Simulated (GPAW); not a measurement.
# CdSe (F-43m): the Se K absorption edge

What does one-electron theory with a core hole give for the Se K edge of CdSe (F-43m)?

Main program and level: GPAW 26.7.0; X-ray absorption from dipole matrix elements to empty bands, plane-wave PAW LDA.

### 1. The starting structure

It takes space group F-43m (No. 216, cubic). Conventional cell: a = 6.141 Å, b = 6.141 Å, c = 6.141 Å, α = 90.00°, β = 90.00°, γ = 90.00°. Cd has 4 Se at 2.66 Å nearest. Nearest to Se lie 4 Cd at 2.66 Å. Farther neighbours and most contacts between anions are not listed.

### 2. The field without a hole

A plain self-consistent run shows whether there is a gap, which decides the set-up of the core-hole run.

scf.py reads:

```python
import numpy as np
from ase import Atoms
from ase.parallel import parprint, paropen
from gpaw import GPAW, PW, FermiDirac, Mixer, MixerDif, setup_paths
from gpaw.test import gen
setup_paths.insert(0, '.')
gen('Se', name='nch1s', xcname='LDA', corehole=(1, 0, 0), write_xml=True)
from gpaw.mpi import world
world.barrier()

atoms = Atoms('CdSe',
    cell=[[0, 3.0702712, 3.0702712],
     [3.0702712, 0, 3.0702712],
     [3.0702712, 3.0702712, 0]],
    scaled_positions=[[0, 0, 0],
     [0.25, 0.25, 0.25]],
    pbc=True)
atoms.calc = calc = GPAW(legacy_gpaw=True, mode=PW(430), xc='LDA', setups={1: 'nch1s'},
    kpts={'size': (7, 7, 7), 'gamma': True}, occupations=FermiDirac(0.05),
    charge=0, mixer=Mixer(0.1, 5, 50), maxiter=150,
    convergence={'density': 0.0001}, txt='scf.txt')
energy = atoms.get_potential_energy() + calc.get_reference_energy()
ef = calc.get_fermi_level()
out = dict(energy=energy, fermi=ef, forces=atoms.get_forces().tolist())
parprint(f'all-electron energy {energy:.4f} eV, Fermi level {ef:.4f} eV')
ev = np.array([[calc.get_eigenvalues(k, s) for k in range(len(calc.get_ibz_k_points()))] for s in range(calc.get_number_of_spins())])
out['homo'], out['lumo'], out['counts'] = ev[ev < ef].max(), ev[ev > ef].min(), sorted(set((ev < ef).sum((0, 2)).tolist()))
out['filled'] = (ev[:, 0] < ef).sum(1).tolist()
import json
with paropen('out.json', 'w') as f:
    json.dump(out, f)
```

The run is started by

```
$ OMP_NUM_THREADS=1 mpirun -n 4 gpaw python scf.py
```

Numbers of over 12 decimals in the logs are rounded to 6 here.

Log:

```text
Input parameters:
  convergence: {density: 0.0001}
  kpts: {gamma: True,
         size: (7, 7, 7)}
  maxiter: 150
  mixer: {backend: pulay,
          beta: 0.1,
          method: separate,
          nmaxold: 5,
          weight: 50}
  mode: {ecut: 430.0,
         name: pw}
  occupations: {fixmagmom: False,
                name: fermi-dirac,
                width: 0.05}
  setups: {1: nch1s}

Initialize ...

[... PAW data sets ...]

Reference energy: -218053.140286  # eV

Spin-paired calculation

[... convergence settings ...]
Symmetries present (total): 24
  [... symmetry matrices ...]

343 k-points: 7 x 7 x 7 Monkhorst-Pack grid
20 k-points in the irreducible part of the Brillouin zone
       k-points in crystal coordinates                weights
   0:     0.00000000    0.00000000    0.00000000          1/343
   1:     0.14285714    0.14285714    0.00000000          6/343
   2:     0.14285714    0.14285714    0.14285714          8/343
   3:     0.28571429    0.14285714    0.14285714         12/343
   4:     0.28571429    0.28571429    0.00000000          6/343
   5:     0.28571429    0.28571429    0.14285714         24/343
   6:     0.28571429    0.28571429    0.28571429          8/343
   7:     0.42857143   -0.28571429   -0.28571429         12/343
   8:     0.42857143    0.28571429   -0.42857143         48/343
   9:     0.42857143    0.28571429   -0.28571429         24/343
          ...
  19:     0.42857143    0.42857143    0.42857143          8/343

Wave functions: Plane wave expansion
  Cutoff energy: 430.000 eV
  Number of coefficients (min, max): 1161, 1211
  Pulay-stress correction: 0.000000 eV/Ang^3 (de/decut=0.000000)
  Using FFTW library
  Wavefunction extrapolation:
    Improved wavefunction reuse through dual PAW basis

Occupation numbers: Fermi-Dirac:
  width: 0.0500  # eV

Eigensolver
   Davidson(niter=2)

Densities:
  Coarse grid: 21*21*21 grid
  Fine grid: 42*42*42 grid
  Total Charge: 0.000000

Density mixing:
  Method: separate
  Backend: pulay
  Linear mixing parameter: 0.1
  old densities: 5
  Width of damping distribution: 1.1
  Damping of long wavelength oscillations: 50

[... Hamiltonian set-up ...]
Number of atoms: 2
Number of atomic orbitals: 13
Number of bands in calculation: 13
Number of valence electrons: 18
Bands to converge: occupied

... initialized

Initializing position-dependent things.

Density initialized from atomic densities
Creating initial wave functions:
  13 bands from LCAO basis set

            Se

       Cd

Atomic positions and initial magnetic moments

Positions:
   0 Cd     0.000000    0.000000    0.000000    ( 0.0000,  0.0000,  0.0000)
   1 Se     1.535136    1.535136    1.535136    ( 0.0000,  0.0000,  0.0000)

Unit cell:
           periodic     x           y           z      points  spacing
  1. axis:    yes    0.000000    3.070271    3.070271    21     0.1688
  2. axis:    yes    3.070271    0.000000    3.070271    21     0.1688
  3. axis:    yes    3.070271    3.070271    0.000000    21     0.1688

  Lengths:   4.342019   4.342019   4.342019
  Angles:   60.000000  60.000000  60.000000

Effective grid spacing dv^(1/3) = 0.1842

iter:   1    -7.216015
iter:   2    -7.076628   -2.24  -1.20
iter:   3    -6.880382   -1.51  -1.28
iter:   4    -6.873718   -3.28  -1.64
iter:   5    -6.867118   -3.54  -1.79
iter:   6    -6.866753c  -4.41  -2.85
iter:   7    -6.866316c  -3.60  -2.88
iter:   8    -6.866084c  -4.78  -2.97
iter:   9    -6.866118c  -5.12  -3.35
iter:  10    -6.866085c  -5.45  -3.52
iter:  11    -6.866084c  -6.86  -4.08c
iter:  12    -6.866084c  -7.34  -4.33c
iter:  13    -6.866084c  -7.26  -4.36c
iter:  14    -6.866084c  -8.19c -4.63c

Converged after 14 iterations.

Dipole moment: (-3.208764, -3.208764, -3.208764) |e|*Ang

Energy contributions relative to reference atoms: (reference = -218053.140286)

Kinetic:        +13.647420
Potential:      -12.641366
External:        +0.000000
XC:              -7.943938
Entropy (-ST):   -0.000296
Local:           +0.071948
SIC:             +0.000000
--------------------------
Free energy:     -6.866232
Extrapolated:    -6.866084

Showing only first 2 kpts
 Kpt  Band  Eigenvalues  Occupancy
  0     7      3.02174    1.93570
  0     8      3.02174    1.93570
  0     9      3.28977    0.24782
  0    10      8.79760    0.00000

  1     7      2.60511    1.99998
  1     8      2.60511    1.99998
  1     9      4.95096    0.00000
  1    10      7.92886    0.00000

Fermi level: 3.19197

Gap: 0.268 eV
Transition (v -> c):
  (s=0, k=0, n=8, [0.00, 0.00, 0.00]) -> (s=0, k=0, n=9, [0.00, 0.00, 0.00])
No difference between direct/indirect transitions

Forces in eV/Ang:
  0 Cd    0.00000   -0.00000   -0.00000
  1 Se    0.00000    0.00000    0.00000
Scalar-relativistic atomic LDA calculation for Se (Selenium, Z=34)
Core hole in 1s state (1s occupation: 2.0)
600 radial gridpoints.
|------------------------------------------------|
|------------------------------------------------|
[... the atom generator's iteration count ...]

Energy contributions:
-------------------------
Kinetic:    +2473.673807
XC:           -84.568572
Potential:  -4815.191637
-------------------------
Total:      -2426.086403

state      eigenvalue         ekin         rmax
-----------------------------------------------
1s^2.0 :  -458.454063   585.610500        0.029
2s^2.0 :   -58.944272   113.958427        0.165
2p^6.0 :   -51.926385   111.024402        0.132
3s^2.0 :    -7.811225    26.858720        0.503
3p^6.0 :    -5.612216    24.321149        0.500
3d^10.0:    -1.962010    19.216000        0.451
4s^2.0 :    -0.642093     3.714776        1.502
4p^4.0 :    -0.244602     2.288913        1.798
-----------------------------------------------
(units: Bohr and Hartree)

Generating PAW setup
Kinetic energy of the core from tauc = 2487.595922
Cutoffs:
rc(s)=1.600
rc(p)=1.900
rc(d)=1.600
rc(vbar)=1.440
rc(comp)=1.600
rc(nct)=1.900

Kinetic energy of the core states: 2457.088603
Charge: 0.0
Core electrons: 28.0
Valence electrons: 6.0
Pseudo-core charge: 1.089569
Shape function alpha=3.906
Pseudo-electron charge 7.390631
state    eigenvalue         norm
--------------------------------
4s(2) :    -0.642093     1.095786
*s    :     0.357907
4p(4) :    -0.244602     1.027373
*p    :     0.755398
*d    :     0.000000
--------------------------------

Diagonalizing with gridspacing h=0.050

state   all-electron     PAW
-------------------------------
4s:      -0.642093    -0.642657
4p:      -0.244602    -0.244988
*d:                    0.040490
*f:                    0.073581
-------------------------------
all-electron energy -218060.0064 eV, Fermi level 3.1920 eV
```

Run time: 4.2 s. Hardware: 4 MPI ranks of Arm Neoverse V2, shared host; peak memory 0.16 GiB.

The mesh shows a gap of only 0.27 eV, so the system is treated as a metal and the core electron is put at the Fermi level (neutral cell).

### 3. Spectrum without a core hole, 

This cheap baseline ignores the attraction of the hole: it shows the absorber's empty states as they are in the ground state. The data set with a hole of occupation 0 only carries the core orbital.

xas.py reads:

```python
import numpy as np
from ase import Atoms
from ase.parallel import parprint, paropen
from gpaw import GPAW, PW, FermiDirac, Mixer, MixerDif, setup_paths
from gpaw.test import gen
setup_paths.insert(0, '.')
gen('Se', name='nch1s', xcname='LDA', corehole=(1, 0, 0), write_xml=True)
from gpaw.mpi import world
world.barrier()

atoms = Atoms('CdSe',
    cell=[[0, 3.0702712, 3.0702712],
     [3.0702712, 0, 3.0702712],
     [3.0702712, 3.0702712, 0]],
    scaled_positions=[[0, 0, 0],
     [0.25, 0.25, 0.25]],
    pbc=True)
atoms.calc = calc = GPAW(legacy_gpaw=True, mode=PW(430), xc='LDA', setups={1: 'nch1s'},
    kpts={'size': (10, 10, 10), 'gamma': True}, occupations=FermiDirac(0.1),
    charge=0, mixer=Mixer(0.1, 5, 50), maxiter=150,
    convergence={'density': 0.0001}, txt='scf.txt')
energy = atoms.get_potential_energy() + calc.get_reference_energy()
ef = calc.get_fermi_level()
out = dict(energy=energy, fermi=ef, forces=atoms.get_forces().tolist())
parprint(f'all-electron energy {energy:.4f} eV, Fermi level {ef:.4f} eV')
ev = np.array([[calc.get_eigenvalues(k, s) for k in range(len(calc.get_ibz_k_points()))] for s in range(calc.get_number_of_spins())])
out['homo'], out['lumo'], out['counts'] = ev[ev < ef].max(), ev[ev > ef].min(), sorted(set((ev < ef).sum((0, 2)).tolist()))
out['filled'] = (ev[:, 0] < ef).sum(1).tolist()

from ase.units import Ha
from gpaw.xas import dipole_matrix_elements
nb = int(calc.get_number_of_electrons() / 2) + 38
top = nb
nscf = calc.fixed_density(kpts={'size': (5, 5, 5), 'gamma': True},
    convergence={'eigenstates': 1.0}, txt='nscf.txt')
nscf.diagonalize_full_hamiltonian(nbands=nb)
cell = atoms.cell.array
ops = [cell.T @ U.T @ np.linalg.inv(cell.T) for U in nscf.wfs.kd.symmetry.op_scc]
E = np.arange(-25, 34, 0.1)
fwhm = np.interp(E, [4, 25], [2.33, 3.5])
Y, X, zero, highest = 0, 0, 1e9, 1e9
for spin in range(nscf.get_number_of_spins()):
    wfs = nscf.wfs
    A = dipole_matrix_elements(wfs.setups[1])
    eps = np.zeros((wfs.kd.nibzkpts, nb))
    d = np.zeros((3, A.shape[1], wfs.kd.nibzkpts, nb), complex)
    for kpt in wfs.kpt_u:
        if kpt.s == spin and 1 in kpt.P_ani:
            eps[kpt.k] = kpt.eps_n * Ha
            d[:, :, kpt.k] = (kpt.weight * wfs.nspins / 2) ** 0.5 * np.inner(A, kpt.P_ani[1])
    world.sum(eps)
    world.sum(d)
    T = np.einsum('amkn,bmkn->abkn', d, d.conj()).real
    T = sum(np.einsum('ai,ijkn,bj->abkn', R, T, R) for R in ops) / len(ops)
    empty = eps > ef
    zero, highest = min(zero, eps[empty].min()), min(highest, eps[:, top - 1].min())
    lines = [(eps, T, empty)] if spin == 0 else lines + [(eps, T, empty)]
for eps, T, empty in lines:
    f = np.einsum('aakn->akn', T).reshape(3, -1)
    x = eps.ravel() - zero
    w = np.interp(x, E, fwhm) / 2.35482
    g = np.exp(-0.5 * ((E[:, None] - x) / w) ** 2) / (w * (2 * np.pi) ** 0.5)
    Y = Y + (f * empty.ravel()) @ g.T
    X = X + (f * ~empty.ravel()) @ g.T
out.update(E=E.round(2).tolist(), xas=Y.tolist(), xes=X.tolist(), zero=zero, valid=highest - zero, nk=len(eps), nb=nb)
for i in range(0, len(E), 10):
    parprint(f'{E[i]:7.2f}', *(f'{v:10.3e}' for v in Y[:, i]))
import json
with paropen('out.json', 'w') as f:
    json.dump(out, f)
```

The run is started by

```
$ OMP_NUM_THREADS=1 mpirun -n 4 gpaw python xas.py
```

Log:

```text
Input parameters:
  convergence: {density: 0.0001}
  kpts: {gamma: True,
         size: (10, 10, 10)}
  maxiter: 150
  mixer: {backend: pulay,
          beta: 0.1,
          method: separate,
          nmaxold: 5,
          weight: 50}
  mode: {ecut: 430.0,
         name: pw}
  occupations: {fixmagmom: False,
                name: fermi-dirac,
                width: 0.1}
  setups: {1: nch1s}

Initialize ...

[...]
Kinetic:        +13.674197
Potential:      -12.632430
External:        +0.000000
XC:              -7.937024
Entropy (-ST):   -0.002195
Local:           +0.071377
SIC:             +0.000000
--------------------------
Free energy:     -6.826075
Extrapolated:    -6.824977

Showing only first 2 kpts
 Kpt  Band  Eigenvalues  Occupancy
[...]
1     9      5.60176    0.00000
  1    10      7.44159    0.00000

Fermi level: 3.35539

No gap
No difference between direct/indirect transitions
[key lines of the parts left out:]
Converged after 3 iterations.
Dipole moment: (-3.210208, -3.210208, -3.210208) |e|*Ang
```

It took 16 s on 4 MPI ranks; peak memory 0.17 GiB.

The run ended with an error.

The program stopped, so this step gives no result.

### 4. Reference energy of the supercell

The photon energy needs a difference of total energies, so the cell and mesh of the coming hole run are first run without a hole.

Edit scf.py of step 2 so:

```diff
@@ -10,11 +10,21 @@
 
-atoms = Atoms('CdSe',
-    cell=[[0, 3.0702712, 3.0702712],
-     [3.0702712, 0, 3.0702712],
-     [3.0702712, 3.0702712, 0]],
+atoms = Atoms('Cd6Se6',
+    cell=[[3.0702712, 6.1405424, 3.0702712],
+     [6.1405424, -3.0702712, -3.0702712],
+     [-3.0702712, 6.1405424, -3.0702712]],
     scaled_positions=[[0, 0, 0],
-     [0.25, 0.25, 0.25]],
+     [0.5, 0.33333333, 0.16666667],
+     [0, 0.66666667, 0.33333333],
+     [0, 0.33333333, 0.66666667],
+     [0.5, 0.66666667, 0.83333333],
+     [0.5, 0, 0.5],
+     [0.375, 0, 0.875],
+     [0.875, 0.33333333, 0.04166667],
+     [0.375, 0.66666667, 0.20833333],
+     [0.375, 0.33333333, 0.54166667],
+     [0.875, 0.66666667, 0.70833333],
+     [0.875, 0, 0.375]],
     pbc=True)
-atoms.calc = calc = GPAW(legacy_gpaw=True, mode=PW(430), xc='LDA', setups={1: 'nch1s'},
-    kpts={'size': (7, 7, 7), 'gamma': True}, occupations=FermiDirac(0.05),
+atoms.calc = calc = GPAW(legacy_gpaw=True, mode=PW(430), xc='LDA', setups={6: 'nch1s'},
+    kpts={'size': (3, 3, 3), 'gamma': True}, occupations=FermiDirac(0.1),
     charge=0, mixer=Mixer(0.1, 5, 50), maxiter=150,
```

The run is started by

```
$ OMP_NUM_THREADS=1 mpirun -n 4 gpaw python scf.py
```

Log:

```text
Input parameters:
  convergence: {density: 0.0001}
  kpts: {gamma: True,
         size: (3, 3, 3)}
  maxiter: 150
  mixer: {backend: pulay,
          beta: 0.1,
          method: separate,
          nmaxold: 5,
          weight: 50}
  mode: {ecut: 430.0,
         name: pw}
  occupations: {fixmagmom: False,
                name: fermi-dirac,
                width: 0.1}
  setups: {6: nch1s}

Initialize ...

[...]
4s(2) :    -0.642093     1.095786
*s    :     0.357907
4p(4) :    -0.244602     1.027373
*p    :     0.755398
*d    :     0.000000
--------------------------------

Diagonalizing with gridspacing h=0.050

state   all-electron     PAW
-------------------------------
4s:      -0.642093    -0.642657
4p:      -0.244602    -0.244988
*d:                    0.040490
*f:                    0.073581
-------------------------------
all-electron energy -1308360.0178 eV, Fermi level 3.2545 eV
[key lines of the parts left out:]
Converged after 14 iterations.
Dipole moment: (8.610189, 2.038358, 8.610189) |e|*Ang
Free energy:    -41.185038
Fermi level: 3.25448
```

It took 29 s on 4 MPI ranks; peak memory 0.25 GiB; 1.9 min of CPU time.

Reference energy: -1308360.018 eV with the cores included.

(Continued in part 2 of 2.)

[Banner, clock and machine lines of the logs are left out without a mark of their own.]

[Logs are printed without paths, hosts, clocks, repeated set-up lines and the standing remarks that a program may print on its own settings, such as how far it seeks lower states.]

[Hosts, paths, dates, database ids (printed as entryN), source tags and the programs' standing remarks are cut or masked in the printed files.]

[Lists of maxima count a maximum above −3 eV only where it reaches 4 % of the highest in the window and stands out from its surroundings by 2 % of it (1.5 % where it reaches 55 %); shoulders and weaker maxima are passed over, and of the rest the first, up to two pre-edge ones and the few strongest are named.]
